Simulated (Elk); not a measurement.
Planning a run of Elk 11.2.3 (patched build) on Li2O (Fm-3m). The input:

```
tasks
  180

xctype
  20

rgkmax
  8.5

gmaxvr
  18.0

lmaxapw
  10

lmaxo
  8

nxlo
  2

lorbcnd
  .true.

autolinengy
  .true.

tshift
  .false.

ngridk
  6 6 6

vkloff
  0.05 0.15 0.25

nempty
  10

swidth
  0.00551

scissor
  0.08228

gmaxrf
  2.5

wplot
  330 100 0
  0.0 0.6080

optcomp
  1 1
  2 2
  3 3

sppath
  './'

avec
  -0.0000000000 4.3558187173 4.3558187173
  4.3558187173 0.0000000000 4.3558187173
  4.3558187173 4.3558187173 -0.0000000000

atoms
  2
  'Li.in'
  2
  0.2500000000 0.2500000000 0.2500000000
  0.7500000000 0.7500000000 0.7500000000
  'O.in'
  1
  0.0000000000 0.0000000000 0.0000000000
```

```sh
OMP_NUM_THREADS=4 elk > log
```

Q: Estimate wall time and host memory on 4 threads of Arm Neoverse V1, shared host.

It took 3.6 min; on shared hardware allow 1.8 min to 7.1 min. Peak host memory was 0.12 GiB.

[Paths, hosts, dates, memory and timing lines, banners, echoed tables and standing remarks are left out of the program output.]

[Logs are printed without paths, hosts, clocks, repeated set-up lines and the standing remarks that a program may print on its own settings, such as how far it seeks lower states.]

[Runs of the session that timed out or met a known fault of the program may be left out.]

[Hosts, paths, dates, database ids (printed as entryN), source tags and the programs' standing remarks are cut or masked in the printed files.]
